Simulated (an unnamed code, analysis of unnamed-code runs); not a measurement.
**Al2ZnS4 (Fd-3m):Al_i (4-fold void), thermodynamic levels from a 56-atom cell**

Aim: at which Fermi levels does Al_i (4-fold void) in Al2ZnS4 (Fd-3m) change its charge? The model is a cell of 56 host atoms with 1 Al put in.

Calculated with the unnamed code; place-levels on PBEsol runs: charge-transition levels and formation energies with image-charge correction and potential alignment at the atomic sites.

**1. The structure**

The cell holds 57 atoms: 17 Al, 8 Zn and 32 S. Cell: a = 9.974 Å, b = 9.974 Å, c = 9.974 Å, α = 90.0°, β = 90.0°, γ = 90.0°. It derives from Al2ZnS4 (space group Fd-3m). Nearest the centre at fractional (0.413, 0.125, 0.337): Al57 at 0.00 Å, S47 at 2.22 Å, S25 at 2.22 Å, Zn23 at 2.23 Å, Zn17 at 2.23 Å, S33 at 2.64 Å, S30 at 2.64 Å, Al11 at 2.99 Å.

Known beforehand: the electronic dielectric constant, 6.54, and the static one, 11.04, from a response run on this crystal (DFPT, PBEsol) at that run's own cell.

The cell's shortest repeat is 10.0 Å.

**2. The runs of each charge state**

Levels follow from differences of total energies between charge states, each relaxed by itself.

Random displacements of about 0.05 Å break the site symmetry at the start, so that the relaxation can reach a distorted minimum if there is one. Forces are taken at the zone centre alone. The cell holds 1 electron fewer than the neutral one, with a uniform background that keeps it neutral on the whole.

The sampling was tested on the host first: at the k-points planned (1x1x1 Gamma-centred) its energy lies 0.037 eV an atom from the dense-mesh value, so the final energies take a denser sampling.

One of the inputs; charge, spin and start change from state to state.

Contents of qp1.relax_smeared/input.yaml:

```yaml
crystal:
  lattice:
    - [9.9740448, 0.0, 0.0]
    - [0.0, 9.9740448, 0.0]
    - [0.0, 0.0, 9.9740448]
  atoms:
    - { symbol: Al, position: [0.375, 0.375, 0.625] }
    - { symbol: Al, position: [0.375, 0.875, 0.125] }
[... 6 atom lines left out ...]
    - { symbol: Al, position: [0.125, 0.125, 0.625] }
[... 1 atom line left out ...]
    - { symbol: Al, position: [0.625, 0.125, 0.125] }
[... 2 atom lines left out ...]
    - { symbol: Al, position: [0.125, 0.875, 0.375] }
    - { symbol: Al, position: [0.625, 0.375, 0.375] }
[... 1 atom line left out ...]
    - { symbol: Zn, position: [0.25, 0.25, 0.25] }
[... 5 atom lines left out ...]
    - { symbol: Zn, position: [0.5, 0.0, 0.5] }
[... 1 atom line left out ...]
    - { symbol: S, position: [0.38406687, 0.11593313, 0.11593313] }
[... 4 atom lines left out ...]
    - { symbol: S, position: [0.36593313, 0.86593313, 0.36593313] }
[... 2 atom lines left out ...]
    - { symbol: S, position: [0.38406687, 0.38406687, 0.38406687] }
[... 3 atom lines left out ...]
    - { symbol: S, position: [0.36593313, 0.13406687, 0.63406687] }
[... 4 atom lines left out ...]
    - { symbol: S, position: [0.13406687, 0.86593313, 0.13406687] }
    - { symbol: S, position: [0.63406687, 0.36593313, 0.13406687] }
[... 3 atom lines left out ...]
    - { symbol: S, position: [0.63406687, 0.13406687, 0.36593313] }
[... 1 atom line left out ...]
    - { symbol: S, position: [0.11593313, 0.38406687, 0.11593313] }
[... 1 atom line left out ...]
    - { symbol: S, position: [0.61593313, 0.38406687, 0.61593313] }
    - { symbol: S, position: [0.61593313, 0.88406687, 0.11593313] }
    - { symbol: S, position: [0.11593313, 0.11593313, 0.38406687] }
[... 3 atom lines left out ...]
    - { symbol: Al, position: [0.413281, 0.125, 0.336719] }
  host:
    repeats: [1, 1, 1]
    atoms:
      - { symbol: Al, position: [0.375, 0.375, 0.625] }
      - { symbol: Al, position: [0.375, 0.875, 0.125] }
      # ... 54 more atoms of the perfect host
total_charge: 1
basis:
  ecutwfc: 420
  xc_grid: 2
hamiltonian:
  xc: pbesol
kpoints:
  mp_grid: { grid: [1, 1, 1] }
scf:
  occupations: { method: fermi_dirac, width: 0.01 }
  max_iter: 60
output:
  forces: true
  charged_corrections:
    epsilon: 6.54
    static_epsilon: 11.04
    defect_position: [0.413281, 0.125, 0.336719]
relax:
  f_tol: 0.01
  max_steps: 80
  random_displacement: { amplitude: 0.05, seed: 639 }
checkpoint:
  write: "../qp1.relax_smeared.run"
  compress: false
  write_wavefunctions: true
  write_every: 100000
```

The run is started by

```sh
> dft run input.yaml --threads 4 --pin off --max-ram 7536MiB --backend cpu --events-out ev --progress --plain --runs-dir out
```

The relaxed structure is kept and the sampling changed to a 2×2×2 shifted mesh.

The run of this state that the levels use, under PBEsol:

Contents of qp1.point/input.yaml:

```yaml
crystal:
  checkpoint: "../qp1.relax_smeared.run"
  host: checkpoint
total_charge: 1
basis:
  ecutwfc: 420
  xc_grid: 2
hamiltonian:
  xc: pbesol
kpoints:
  mp_grid: { grid: [2, 2, 2], shift: [0.5, 0.5, 0.5] }
scf:
  occupations: { method: fermi_dirac, width: 0.01 }
  max_iter: 60
output:
  forces: true
  eigenvalues: true
  charged_corrections:
    epsilon: 6.54
    static_epsilon: 11.04
    defect_position: [0.413281, 0.125, 0.336719]
  eigenstates: { localisation: true }
  populations: true
  band_densities: [{ bands: [v1, v1] }, { bands: [c1, c1] }]
  write_density: true
  write_potential: true
  volumetric_format: npy
checkpoint:
  read: "../qp1.relax_smeared.run"
  write: "../qp1.point.run"
  compress: false
  write_wavefunctions: false
  write_every: 100000
```

Relaxations under PBEsol at the zone centre alone; times on 4 threads of Arm Neoverse V2, shared host:

```tsv
charge	moment (μB)	occupations	outcome	steps	largest displacement against the far atoms (Å)	time
+1	0	fermi-dirac	converged	7	0.54	29 s
+2	1	fermi-dirac	converged	6	0.54	49 s
```

Single points under PBEsol at a 2×2×2 shifted mesh; times on 4 threads of Arm Neoverse V2, shared host:

```tsv
charge	moment (μB)	occupations	outcome	time
+1	0	fermi-dirac	converged	72 s
+2	1	fermi-dirac	converged	2.2 min
```

Distances (Å) from Al57 to the nearest atoms after relaxation with PBEsol:

```tsv
charge	moment (μB)	1.	2.	3.	4.	5.	6.
+1	0	S 2.52	S 2.52	S 2.52	S 2.52	S 2.52	S 2.52
+2	1	S 2.48	S 2.48	S 2.48	S 2.48	S 2.48	S 2.48
```

**3. place-levels, PBEsol**

A charged cell interacts with its images and the background, and its potential has another zero than the host's. place-levels removes the first by a point-charge model, screened by the static dielectric constant since the ions have relaxed around the charge, and the second by comparing potentials at atoms far from the defect.

The host is a run of the defect-free crystal in the same cutoffs, grids and k-points, so that basis and sampling errors cancel in part in the differences. Its band edges come from a run of the primitive cell that searches the zone for them. Chemical potentials are energies per atom of Al (fcc), run with the same functional and cutoff.

Contents of levels.point.yaml:

```yaml
host:
  run: host.point.run
  levels_from: { run: edges.point.run }
states: [qp1.point.run, qp2_M1.point.run]
geometry_from:
  qp1.point.run: qp1.relax_smeared.run
  qp2_M1.point.run: qp2_M1.relax_smeared.run
  host.point.run: host.relax.run
chemical_potentials:
  Al:
    energy: -524.553864
    dataset: <sha256 of the dataset>
epsilon: 6.54
static_epsilon: 11.04
vertical:
  - { from: qp1.point.run, to: qp1.point_neutral.run }
  - { from: qp2_M1.point.run, to: qp2_M1.point_neutral.run }
```

The run is started by

```sh
> dft place-levels levels.point.yaml -- --threads 4 --pin off --max-ram 7536MiB
```

Numbers of over 12 decimals in the logs are rounded to 6 here.

The log of the run:

```text
[... repeated set-up lines and file paths are left out, and long positions are rounded to six places ...]
(+2/+1) 1.432 eV above the valence edge, 0.939 eV under the conduction edge
formation energy of charge +2: +0.139 eV with the Fermi level at the valence edge
formation energy of charge +1: +1.571 eV with the Fermi level at the valence edge
vertical +1 to 0: no energy, since no alignment is typed
  the change from vertical[0].from (qp1.point.run) to vertical[0].to (qp1.point_neutral.run): by its potential at epsilon 6.54 it stands at 0.376 0.125 0.374, with an rms radius of about 6.2 Å (3.6 3.6 3.6 Å across the planes of the cell's vectors); [...]
vertical +2 to 0: no energy, since no alignment is typed
  the change from vertical[1].from (qp2_M1.point.run) to vertical[1].to (qp2_M1.point_neutral.run): by its potential at epsilon 6.54 it stands at 0.375 0.125 0.375, with an rms radius of about 5.0 Å (2.9 2.9 2.9 Å across the planes of the cell's vectors); [...]
  edges by pbesol of host.levels_from (edges.point.run), its mesh sampled to repeats of 35.26 Å (the valence edge +0.101 eV and the conduction edge -0.307 eV from those of the host's own run), gap 2.371 eV; the host is sampled to repeats of 28.21 Å
  the defect's cells are sampled to repeats of 28.21 Å, like sampling
  charge +2: -63553.3533 eV with its correction of +1.042 eV, at epsilon 11.04, aligned at sites: +0.1454 eV, mean over 30 atomic sites at or beyond 4.99 Å from the defect at [0.4133, 0.1250, 0.3367], with -0.001935 for the charge's moments and without [...]
  charge +1: -63545.6990 eV with its correction of +0.374 eV, at epsilon 11.04, aligned at sites: +0.1882 eV, mean over 30 atomic sites at or beyond 4.99 Å from the defect at [0.4133, 0.1250, 0.3367], with +0.000000 for the charge's moments and without [...]
  of states[1] (qp2_M1.point.run): it parts from the run at its places by a charge that spreads by about 2.9 Å along one vector (1.7 Å or more is wide), by its potential at epsilon 6.54, taken for that of held ions (one typed too small widens it), where the [...]
  of states[0] (qp1.point.run): it parts from the run at its places by a charge that spreads by about 3.6 Å along one vector (1.7 Å or more is wide), by its potential at epsilon 6.54, taken for that of held ions (one typed too small widens it), where the cell [...]
  of vertical[0].from (qp1.point.run): its displacements don't fall off away from the defect: farther atoms stand 0.074 Å off the host's places. [...]
  vertical[0].to (qp1.point_neutral.run): levels filled in part (TS 0.004 eV): its energy is of no whole electron's
  of vertical[0].to (qp1.point_neutral.run): its displacements don't fall off away from the defect: farther atoms stand 0.074 Å off the host's places. [...]
  of vertical[1].from (qp2_M1.point.run): its displacements don't fall off away from the defect: farther atoms stand 0.072 Å off the host's places. [...]
  vertical[1].to (qp2_M1.point_neutral.run): levels filled in part (TS 0.004 eV): its energy is of no whole electron's
  of vertical[1].to (qp2_M1.point_neutral.run): its displacements don't fall off away from the defect: farther atoms stand 0.072 Å off the host's places. [...]
```

Elapsed: 0.27 s, on 4 threads of Arm Neoverse V2, shared host.

Levels between the charges placed, in eV above the valence top:

```tsv
	gap (eV)	(+2/+1)
PBEsol	2.37	1.43
```

Corrections by state:

```tsv
charge	moment (μB)	image terms and alignment (eV)	band filling (eV)	ε used	over the lowest of its charge, as the program ranks them, band filling apart (eV)
+2	1.0	1.042	-	11.04	0.000
+1	0.0	0.374	-	11.04	0.000
```

The charged structures listed were also run neutral, and place-levels reads from each pair, by the potential or the spins, how wide the charge is by which they differ; that can be the carrier of either run.

```tsv
charge	rms radius (Å)	spread where it is widest against the cell (Å)	wide from (Å)	reading
+2	5.0	2.91	1.73	wide
+1	6.2	3.61	1.73	wide
```

The neutral runs of these pairs need not share the spin of the lowest neutral state, and very wide values only mean spread over the cell.

From the program's caveats on the states, each cut to its opening words:

- charge +2 (1 μB): it parts from the run at its places by a charge that spreads by about 2.9 Å along one vector (1.7 Å or more is wide), by its potential at epsilon 6.54, taken [...]
- charge +2 (1 μB): the host's ions (past the first shell or, of a walk that freed a part, those that it held) aren't shown at rest: they stand up to 0.214 Å off their sites, 0.95 [...]
- charge +2 (1 μB): its sublattices stand up to 0.0443 Å off the host's, which by the two runs' forces adds about +0.02 eV to its energy against the host's, and moves the band [...]
- charge +2 (1 μB): its displacements don't fall off away from the defect: farther atoms stand 0.072 Å off the host's places
- charge +1: it parts from the run at its places by a charge that spreads by about 3.6 Å along one vector (1.7 Å or more is wide), by its potential at epsilon 6.54, taken [...]
- charge +1: the host's ions (past the first shell or, of a walk that freed a part, those that it held) aren't shown at rest: they stand up to 0.216 Å off their sites, 1.56 [...]
- charge +1: its sublattices stand up to 0.0389 Å off the host's, which by the two runs' forces adds about +0.04 eV to its energy against the host's, and moves the band [...]
- charge +1: its displacements don't fall off away from the defect: farther atoms stand 0.074 Å off the host's places

Chemical potentials of the elements' reference phases, run alike. Formation energies (elemental references), with the Fermi level at the valence top and at the conduction bottom (gap 2.37 eV):

```tsv
charge	at valence top (eV)	at conduction bottom (eV)	correction included (eV)
+2	0.14	4.88	1.04
+1	1.57	3.94	0.37
```

```
Fermi level (eV)  lowest formation energy (eV)
            0.00                          0.14
            0.22                          0.57
            0.43                          1.00
            0.65                          1.43
            0.86                          1.86
            1.08                          2.29
            1.29                          2.73
            1.51                          3.08
            1.73                          3.30
            1.94                          3.51
            2.16                          3.73
            2.37                          3.94
```

**4. Effect of the sampling**

The relaxations' own energies give the levels at their sampling, for comparison.

Contents of levels.relax_mesh.yaml:

```yaml
host:
  run: host.relax.run
  levels_from: { run: edges.relax.run }
states: [qp1.relax_smeared.run, qp2_M1.relax_smeared.run]
chemical_potentials:
  Al:
    energy: -524.553864
    dataset: <sha256 of the dataset>
```

The run is started by

```sh
> dft place-levels levels.relax_mesh.yaml -- --threads 4 --pin off --max-ram 7536MiB
```

The log of the run:

```text
(+2/+1) 1.033 eV above the valence edge, 1.338 eV under the conduction edge
formation energy of charge +2: -0.036 eV with the Fermi level at the valence edge
formation energy of charge +1: +0.997 eV with the Fermi level at the valence edge
  edges by pbesol of host.levels_from (edges.relax.run), its mesh sampled to repeats of 35.26 Å (the valence edge -0.001 eV and the conduction edge -0.007 eV from those of the host's own run), gap 2.371 eV; the host is sampled to repeats of 9.97 Å
[... the lines on each state left out ...]
```

Elapsed: 0.09 s, on 4 threads.

Levels between neighbouring charges, in eV above the valence top:

```tsv
	gap (eV)	(+2/+1)
the zone centre alone	2.37	1.03
a 2×2×2 shifted mesh	2.37	1.43
```

Going from the zone centre alone to a 2×2×2 shifted mesh moves the levels that carry no band-filling term by up to 0.40 eV and formation energies against the elements by up to 0.57 eV.

**5. Outcome**

- gap of the host: 2.37 eV (PBEsol)
- level (plus 2/plus 1): 1.43 eV above the valence top
- lowest of the charges placed, just above the valence top (0.02 eV): +2
- lowest of the charges placed, just below the conduction bottom (0.02 eV): +1
- lowest formation energy at mid-gap of the charges run, elemental references: 2.51 eV

In words: Of the charges placed (+1 and +2), the lowest changes at 1.43 eV (+2/+1) above the valence top, in a gap of 2.37 eV. Charges above +2 and below +1 were not placed, so these runs say nothing of levels that involve them. States placed: +2 at 1 μB; +1 at 0 μB. Other spin states or structures, where not listed, weren't placed. Going from the zone centre alone to a 2×2×2 shifted mesh moves the levels that carry no band-filling term by up to 0.40 eV and formation energies against the elements by up to 0.57 eV. Charge +1 ran without spin polarisation alone, with filled and empty levels under 1 eV apart; a triplet, if lower, would move its levels. What this leaves open: PBEsol makes the gap too small and tends to spread out bound carriers; force components of up to 0.29 eV/Å remain in a run at the final settings.

[Logs are printed without paths, hosts, clocks, repeated set-up lines and the standing remarks that a program may print on its own settings, such as how far it seeks lower states.]

[Hosts, paths, dates, database ids (printed as entryN), source tags and the programs' standing remarks are cut or masked in the printed files.]

[Where a table of states has a column of steps, it counts the stored structures, which are thinned; the runs took as many ionic steps or more.]

[A defect's name tells the site on which it was built; relaxed atoms can leave that site.]

[For some hosts the program warned that the k-mesh of the response run may be too coarse for force constants and the static dielectric constant; such warnings are not shown here.]
